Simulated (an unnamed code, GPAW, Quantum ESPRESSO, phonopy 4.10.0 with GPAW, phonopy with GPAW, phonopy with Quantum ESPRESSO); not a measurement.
# HfPbO3 (Pm-3m): zone-centre modes from displaced atoms, part 2 of 3

Is this structure of HfPbO3 (Pm-3m) stable at the zone centre, and do the programs agree?

Quantum ESPRESSO 7.5; DFT LDA, scalar-relativistic, plane waves, JTH PAW pseudopotentials (first level; the others are named where they enter).

So far, highest optical zone-centre mode (no LO-TO term) (cm⁻¹): step 5 (from forces to phonons, Quantum ESPRESSO LDA (own cell)) 608.

## (6) Relaxing the cell, GPAW LDA

A level has its own equilibrium cell, which is sought here; levels that aren't relaxed below take the first one's cell. Plane waves don't move with the atoms and converge with the cutoff; the PAW setups add fixed atomic parts.

This step: DFT LDA, scalar-relativistic, plane waves, GPAW PAW setups (GPAW 26.7.0).

relax.py reads:

```python
import os
import numpy as np
from ase.io import read, write
from gpaw import GPAW, PW, FermiDirac
from ase.constraints import FixSymmetry
from ase.optimize import BFGS
from ase.filters import FrechetCellFilter

def calculator(label):
    return GPAW(mode=PW(850), xc='LDA', kpts={'size': (6, 6, 6), 'gamma': True}, occupations=FermiDirac(0.01),
                convergence={'forces': 1e-4, 'density': 1e-7}, maxiter=200, txt=label + '.txt')

atoms = read('POSCAR')
atoms.set_constraint(FixSymmetry(atoms, symprec=1e-3))
atoms.calc = calculator('relax')
opt = BFGS(FrechetCellFilter(atoms), trajectory='relax.traj')
if not opt.run(fmax=0.002, steps=80):
    raise RuntimeError('relaxation not converged')
print('cell', atoms.cell.cellpar().round(4), 'volume per atom', round(atoms.get_volume() / len(atoms), 4))
```

POSCAR reads:

```
Hf Pb O 
 1.0000000000000000
     4.0731880000000009    0.0000000000000000    0.0000000000000000
     0.0000000000000000    4.0731880000000009    0.0000000000000000
     0.0000000000000000    0.0000000000000000    4.0731880000000009
 Hf  Pb  O  
   1   1   3
Direct
  0.5000000000000000  0.5000000000000000  0.5000000000000000
  0.0000000000000000  0.0000000000000000  0.0000000000000000
  0.0000000000000000  0.5000000000000000  0.5000000000000000
  0.5000000000000000  0.0000000000000000  0.5000000000000000
  0.5000000000000000  0.5000000000000000  0.0000000000000000
```

Launch:

```
> mpirun -n 4 gpaw python relax.py
```

The log of the run:

```text
[clock times left out]
Step          Energy          fmax
BFGS:    0      -43.526135        0.119708
BFGS:    1      -43.526726        0.102639
BFGS:    2      -43.528429        0.000863
cell [ 4.083  4.083  4.083 90.    90.    90.   ] volume per atom 13.6131
cell [ 4.083  4.083  4.083 90.    90.    90.   ] volume per atom 13.6131
cell [ 4.083  4.083  4.083 90.    90.    90.   ] volume per atom 13.6131
cell [ 4.083  4.083  4.083 90.    90.    90.   ] volume per atom 13.6131
```

Step by step:

```
step  energy less that of the first step (eV)  volume (Å³)
   1                                   0.0000        67.58
   2                                  -0.0006        67.65
   3                                  -0.0023        68.07
```

```
conventional cell, symmetrised  before  after  change
                         a (Å)   4.073  4.083  +0.2 %
                         b (Å)   4.073  4.083  +0.2 %
                         c (Å)   4.073  4.083  +0.2 %
              volume (Å³/atom)   13.52  13.61  +0.7 %
```

Final coordinates:

```cif
data_structure
_symmetry_space_group_name_H-M 'P 1'
_symmetry_Int_Tables_number 1
_cell_length_a 4.0830
_cell_length_b 4.0830
_cell_length_c 4.0830
_cell_angle_alpha 90.000
_cell_angle_beta 90.000
_cell_angle_gamma 90.000
_cell_volume 68.07
loop_
_atom_site_label
_atom_site_type_symbol
_atom_site_fract_x
_atom_site_fract_y
_atom_site_fract_z
_atom_site_occupancy
Hf1 Hf 0.50000 0.50000 0.50000 1
Pb2 Pb 0.00000 0.00000 0.00000 1
O3 O 0.00000 0.50000 0.50000 1
O4 O 0.50000 0.00000 0.50000 1
O5 O 0.50000 0.50000 0.00000 1
```

Numbers from this step:

```yaml
volume_per_atom: 13.61 Å³
```

Its volume is 0.7 % above that of the first level. The cutoff is raised for this step, since the stress converges more slowly than the forces and a low one would shrink the cell.

## (7) Displaced cells, GPAW LDA (own cell)

forces.py reads:

```python
import os
import numpy as np
from ase.io import read, write
from gpaw import GPAW, PW, FermiDirac
from glob import glob
from ase.parallel import parprint, world

def calculator(label):
    return GPAW(mode=PW(650), xc='LDA', kpts={'size': (6, 6, 6), 'gamma': True}, occupations=FermiDirac(0.01),
                convergence={'forces': 1e-4, 'density': 1e-7}, maxiter=200, txt=label + '.txt')

forces = []
for name in sorted(glob('POSCAR-*')):
    atoms = read(name, format='vasp')
    atoms.calc = calculator(name.replace('POSCAR', 'disp'))
    forces.append(atoms.get_forces())
    parprint(name, 'energy', round(atoms.get_potential_energy(), 6), 'eV  largest force', round(float(abs(forces[-1]).max()), 5), 'eV/A', flush=True)
if world.rank == 0:
    np.save('forces.npy', np.array(forces))
```

POSCAR reads:

```
Hf Pb O 
 1.0000000000000000
     4.0829698000000016    0.0000000000000000    0.0000000000000000
     0.0000000000000000    4.0829698000000016    0.0000000000000000
     0.0000000000000000    0.0000000000000000    4.0829698000000016
 Hf  Pb  O  
   1   1   3
Direct
  0.5000000000000000  0.5000000000000000  0.5000000000000000
  0.0000000000000000  0.0000000000000000  0.0000000000000000
  0.0000000000000000  0.5000000000000000  0.5000000000000000
  0.5000000000000000  0.0000000000000000  0.5000000000000000
  0.5000000000000000  0.5000000000000000  0.0000000000000000
```

displace.py reads:

```python
import phonopy
from phonopy.interface.calculator import read_crystal_structure, write_supercells_with_displacements

cell, info = read_crystal_structure('POSCAR', interface_mode='vasp')
ph = phonopy.Phonopy(cell, supercell_matrix=[1, 1, 1], primitive_matrix='P')
ph.generate_displacements(distance=0.01)
write_supercells_with_displacements('vasp', ph.supercell, ph.supercells_with_displacements)
ph.save('phonopy_disp.yaml')
print(len(ph.supercells_with_displacements), 'displaced supercells of', len(ph.supercell), 'atoms')
```

Launch:

```
> python displace.py
> mpirun -n 4 gpaw python forces.py
```

The log of the run:

```text
POSCAR-001 energy -43.420368 eV  largest force 0.12789 eV/A
POSCAR-002 energy -43.42104 eV  largest force 0.0261 eV/A
POSCAR-003 energy -43.420506 eV  largest force 0.13711 eV/A
```

Numbers from this step:

```yaml
net_force_left_over_by_displaced_cell: 0, 0, 5.00e-5 eV/Å
```

The largest force components lie between 0.026 and 0.14 eV/Å. The forces are taken at 650 eV, well under the cutoff of the relaxation, so they carry a larger basis error.

## (8) From forces to phonons, GPAW LDA (own cell)

phonons.py reads:

```python
import numpy as np
import phonopy

ph = phonopy.load('phonopy_disp.yaml', produce_fc=False, is_nac=False)
f = np.load('forces.npy')
ph.forces = f - f.mean(axis=1, keepdims=True)
ph.produce_force_constants()
ph.symmetrize_force_constants()
ph.run_qpoints([[0, 0, 0]])
print('THz', np.round(ph.qpoints.frequencies[0], 3))
ph.set_irreps([0, 0, 0], degeneracy_tolerance=0.05)
ph.show_irreps()
```

Launch:

```
> python phonons.py
```

The log of the run:

```text
THz [-3.878 -3.878 -3.878 -0.    -0.     0.     2.507  2.507  2.507  4.217
  4.217  4.217 18.033 18.033 18.033]

-------------------------------
  Irreducible representations
-------------------------------
q-point: [0. 0. 0.]
Point group: m-3m
Point group at q-point: m-3m

Original rotation matrices:

     1         2         3         4         5         6
 --------  --------  --------  --------  --------  --------
  1  0  0  -1  0  0   0 -1  0   0  1  0  -1  0  0   1  0  0
  0  1  0   0 -1  0   1  0  0  -1  0  0   0 -1  0   0  1  0
  0  0  1   0  0 -1   0  0  1   0  0 -1   0  0  1   0  0 -1

     7         8         9        10        11        12
 --------  --------  --------  --------  --------  --------
  0  1  0   0 -1  0   1  0  0  -1  0  0   0 -1  0   0  1  0
 -1  0  0   1  0  0   0 -1  0   0  1  0  -1  0  0   1  0  0
  0  0  1   0  0 -1   0  0 -1   0  0  1   0  0 -1   0  0  1

    13        14        15        16        17        18
 --------  --------  --------  --------  --------  --------
 -1  0  0   1  0  0   0  1  0   0 -1  0   0  0  1   0  0 -1
  0  1  0   0 -1  0   1  0  0  -1  0  0   1  0  0  -1  0  0
  0  0 -1   0  0  1   0  0 -1   0  0  1   0  1  0   0 -1  0

    19        20        21        22        23        24
 --------  --------  --------  --------  --------  --------
  0  0  1   0  0 -1   0  0  1   0  0 -1   0  0  1   0  0 -1
  0 -1  0   0  1  0  -1  0  0   1  0  0   0  1  0   0 -1  0
  1  0  0  -1  0  0   0 -1  0   0  1  0  -1  0  0   1  0  0

    25        26        27        28        29        30
 --------  --------  --------  --------  --------  --------
  0  0 -1   0  0  1   0  0 -1   0  0  1   0  0 -1   0  0  1
  1  0  0  -1  0  0   0 -1  0   0  1  0  -1  0  0   1  0  0
  0 -1  0   0  1  0  -1  0  0   1  0  0   0  1  0   0 -1  0

    31        32        33        34        35        36
 --------  --------  --------  --------  --------  --------
  0  0 -1   0  0  1   0  1  0   0 -1  0   1  0  0  -1  0  0
[...]
37        38        39        40        41        42
 --------  --------  --------  --------  --------  --------
[...]
43        44        45        46        47        48
 --------  --------  --------  --------  --------  --------
[...]
Transformation matrix:

 1.000  0.000  0.000
 0.000  1.000  0.000
 0.000  0.000  1.000

Rotation matrices after transformation matrix:

     E         i        C4        S4       C4^2       sgh
 --------  --------  --------  --------  --------  --------
[...]
C4        S4       C4^2       sgh       C2        sgd
 --------  --------  --------  --------  --------  --------
[...]
C4^2       sgh       C2        sgd       C3        S6
 --------  --------  --------  --------  --------  --------
[...]
C2        sgd       C3        S6        C4        S4
 --------  --------  --------  --------  --------  --------
[...]
C3        S6        C2        sgd       C3        S6
 --------  --------  --------  --------  --------  --------
[...]
C4        S4        C3        S6        C4        S4
 --------  --------  --------  --------  --------  --------
[...]
0  1  0   0 -1  0   0  0  1   0  0 -1   0  0  1   0  0 -1
  1  0  0  -1  0  0   1  0  0  -1  0  0   0 -1  0   0  1  0

    C3        S6        C2        sgd       C3        S6
 --------  --------  --------  --------  --------  --------
  0 -1  0   0  1  0  -1  0  0   1  0  0   0 -1  0   0  1  0
  0  0  1   0  0 -1   0  0  1   0  0 -1   0  0 -1   0  0  1
 -1  0  0   1  0  0   0  1  0   0 -1  0   1  0  0  -1  0  0

    C2        sgd       C3        S6        C4        S4
 --------  --------  --------  --------  --------  --------
 -1  0  0   1  0  0   0  1  0   0 -1  0   1  0  0  -1  0  0
  0  0 -1   0  0  1   0  0 -1   0  0  1   0  0 -1   0  0  1
  0 -1  0   0  1  0  -1  0  0   1  0  0   0  1  0   0 -1  0

Character table:

  1 (  -3.878): T1u
    ( 3,   0.0) ( 3, 180.0) ( 1,   0.0) ( 1, 180.0) ( 1, 180.0) ( 1,   0.0)
    ( 1,   0.0) ( 1, 180.0) ( 1, 180.0) ( 1,   0.0) ( 1, 180.0) ( 1,   0.0)
    ( 1, 180.0) ( 1,   0.0) ( 1, 180.0) ( 1,   0.0) ( 0,   0.0) ( 0,   0.0)
    ( 1, 180.0) ( 1,   0.0) ( 0,   0.0) ( 0,   0.0) ( 1,   0.0) ( 1, 180.0)
    ( 0,   0.0) ( 0,   0.0) ( 1, 180.0) ( 1,   0.0) ( 0,   0.0) ( 0,   0.0)
    ( 1,   0.0) ( 1, 180.0) ( 0,   0.0) ( 0,   0.0) ( 1,   0.0) ( 1, 180.0)
    ( 0,   0.0) ( 0,   0.0) ( 1, 180.0) ( 1,   0.0) ( 0,   0.0) ( 0,   0.0)
    ( 1, 180.0) ( 1,   0.0) ( 0,   0.0) ( 0,   0.0) ( 1,   0.0) ( 1, 180.0)

  4 (  -0.000): T1u
    ( 3,   0.0) ( 3, 180.0) ( 1,   0.0) ( 1, 180.0) ( 1, 180.0) ( 1,   0.0)
    ( 1,   0.0) ( 1, 180.0) ( 1, 180.0) ( 1,   0.0) ( 1, 180.0) ( 1,   0.0)
    ( 1, 180.0) ( 1,   0.0) ( 1, 180.0) ( 1,   0.0) ( 0,   0.0) ( 0,   0.0)
    ( 1, 180.0) ( 1,   0.0) ( 0,   0.0) ( 0,   0.0) ( 1,   0.0) ( 1, 180.0)
    ( 0,   0.0) ( 0,   0.0) ( 1, 180.0) ( 1,   0.0) ( 0,   0.0) ( 0,   0.0)
    ( 1,   0.0) ( 1, 180.0) ( 0,   0.0) ( 0,   0.0) ( 1,   0.0) ( 1, 180.0)
    ( 0,   0.0) ( 0,   0.0) ( 1, 180.0) ( 1,   0.0) ( 0,   0.0) ( 0,   0.0)
    ( 1, 180.0) ( 1,   0.0) ( 0,   0.0) ( 0,   0.0) ( 1,   0.0) ( 1, 180.0)

  7 (   2.507): T2u
[...]
10 (   4.217): T1u
[...]
13 (  18.033): T1u
    ( 3,   0.0) ( 3, 180.0) ( 1,   0.0) ( 1, 180.0) ( 1, 180.0) ( 1,   0.0)
    ( 1,   0.0) ( 1, 180.0) ( 1, 180.0) ( 1,   0.0) ( 1, 180.0) ( 1,   0.0)
    ( 1, 180.0) ( 1,   0.0) ( 1, 180.0) ( 1,   0.0) ( 0,   0.0) ( 0,   0.0)
    ( 1, 180.0) ( 1,   0.0) ( 0,   0.0) ( 0,   0.0) ( 1,   0.0) ( 1, 180.0)
    ( 0,   0.0) ( 0,   0.0) ( 1, 180.0) ( 1,   0.0) ( 0,   0.0) ( 0,   0.0)
    ( 1,   0.0) ( 1, 180.0) ( 0,   0.0) ( 0,   0.0) ( 1,   0.0) ( 1, 180.0)
    ( 0,   0.0) ( 0,   0.0) ( 1, 180.0) ( 1,   0.0) ( 0,   0.0) ( 0,   0.0)
    ( 1, 180.0) ( 1,   0.0) ( 0,   0.0) ( 0,   0.0) ( 1,   0.0) ( 1, 180.0)
```

Numbers from this step:

```
highest optical zone-centre mode (no LO-TO term) : 601.5 cm⁻¹
lowest optical zone-centre mode                  : -129.4 cm⁻¹
```

No LO-TO term; unit eigenvectors of the mass-weighted matrix. Modes at Γ, with each element's share of the kinetic energy (negative means imaginary):

```
mode  frequency (cm⁻¹)  symmetry  Hf %  Pb %  O %
   1            -129.4       T1u     4    31   65
   2            -129.4       T1u     4    31   65
   3            -129.4       T1u     4    31   65
   4               0.0       T1u    41    48   11
   5               0.0       T1u    41    48   11
   6               0.0       T1u    41    48   11
   7              83.6       T2u     0     0  100
   8              83.6       T2u     0     0  100
   9              83.6       T2u     0     0  100
  10             140.7       T1u    52    21   27
  11             140.7       T1u    52    21   27
  12             140.7       T1u    52    21   27
  13             601.5       T1u     3     0   97
  14             601.5       T1u     3     0   97
  15             601.5       T1u     3     0   97
```

The highest optical mode goes from 608 cm⁻¹ in the first level to 602 cm⁻¹, in a cell 0.7 % larger, which alone would push it that way.

## (9) The two compared: Quantum ESPRESSO LDA JTH PAW 50 (own cell) and GPAW LDA 650 (own cell)

Both runs label their modes, so like is set beside like.

Worked out from the results:

* root-mean-square difference: 11.56 cm⁻¹
* largest difference: 20.1 cm⁻¹

Optical modes, paired by symmetry label. Frequencies side by side, by row:

```
q (reciprocal lattice)  mode  Quantum ESPRESSO LDA JTH PAW 50 (own cell) (cm⁻¹)  GPAW LDA 650 (own cell) (cm⁻¹)
                 0 0 0     1                                             -122.1                          -129.4
                 0 0 0     2                                             -122.1                          -129.4
                 0 0 0     3                                             -122.1                          -129.4
                 0 0 0     7                                              103.7                           83.62
                 0 0 0     8                                              103.7                           83.62
                 0 0 0     9                                              103.7                           83.62
                 0 0 0    10                                              146.7                           140.7
                 0 0 0    11                                              146.7                           140.7
                 0 0 0    12                                              146.7                           140.7
                 0 0 0    13                                                608                           601.5
                 0 0 0    14                                                608                           601.5
                 0 0 0    15                                                608                           601.5
```

The largest difference on the solved modes is 20.1 cm⁻¹, 3.3 % of the first level's highest frequency, on a mode that goes from 104 to 84 cm⁻¹.

## (10) Displaced cells, GPAW LDA dzp

Atomic orbitals (dzp) on a grid make a smaller and less complete basis than plane waves.

This step: DFT LDA, scalar-relativistic, numerical atomic orbitals (dzp), GPAW PAW setups (GPAW 26.7.0).

forces.py, as its differences from that of step 7:

```diff
@@ -3,3 +3,3 @@
 from ase.io import read, write
-from gpaw import GPAW, PW, FermiDirac
+from gpaw import GPAW, FermiDirac
 from glob import glob
@@ -8,4 +8,4 @@
 def calculator(label):
-    return GPAW(mode=PW(650), xc='LDA', kpts={'size': (6, 6, 6), 'gamma': True}, occupations=FermiDirac(0.01),
-                convergence={'forces': 1e-4, 'density': 1e-7}, maxiter=200, txt=label + '.txt')
+    return GPAW(mode='lcao', basis='dzp', h=0.14, xc='LDA', kpts={'size': (6, 6, 6), 'gamma': True},
+                occupations=FermiDirac(0.01), convergence={'density': 1e-7}, maxiter=200, txt=label + '.txt')
```

POSCAR reads:

```
Hf Pb O 
 1.0000000000000000
     4.0731880000000009    0.0000000000000000    0.0000000000000000
     0.0000000000000000    4.0731880000000009    0.0000000000000000
     0.0000000000000000    0.0000000000000000    4.0731880000000009
 Hf  Pb  O  
   1   1   3
Direct
  0.5000000000000000  0.5000000000000000  0.5000000000000000
  0.0000000000000000  0.0000000000000000  0.0000000000000000
  0.0000000000000000  0.5000000000000000  0.5000000000000000
  0.5000000000000000  0.0000000000000000  0.5000000000000000
  0.5000000000000000  0.5000000000000000  0.0000000000000000
```

displace.py is that of step 7.

Launch:

```
> python displace.py
> mpirun -n 4 gpaw python forces.py
```

The log of the run:

```text
POSCAR-001 energy -41.413729 eV  largest force 0.14221 eV/A
POSCAR-002 energy -41.414518 eV  largest force 0.02869 eV/A
POSCAR-003 energy -41.41393 eV  largest force 0.15613 eV/A
```

Worked out from the results:

- net force left over, by displaced cell: 0.00102, 0.01387, 0.00199 eV/Å

The largest force components lie between 0.029 and 0.16 eV/Å. The forces don't sum to zero: up to 0.014 eV/Å is left over, a ripple of the grid that the frequencies inherit.

[end of part 2 of 3]

[Host names and launcher messages were left out of these logs when they were recorded.]

[Logs are printed without paths, hosts, clocks, repeated set-up lines and the standing remarks that a program may print on its own settings, such as how far it seeks lower states.]

[Hosts, paths, dates, database ids (printed as entryN), source tags and the programs' standing remarks are cut or masked in the printed files.]
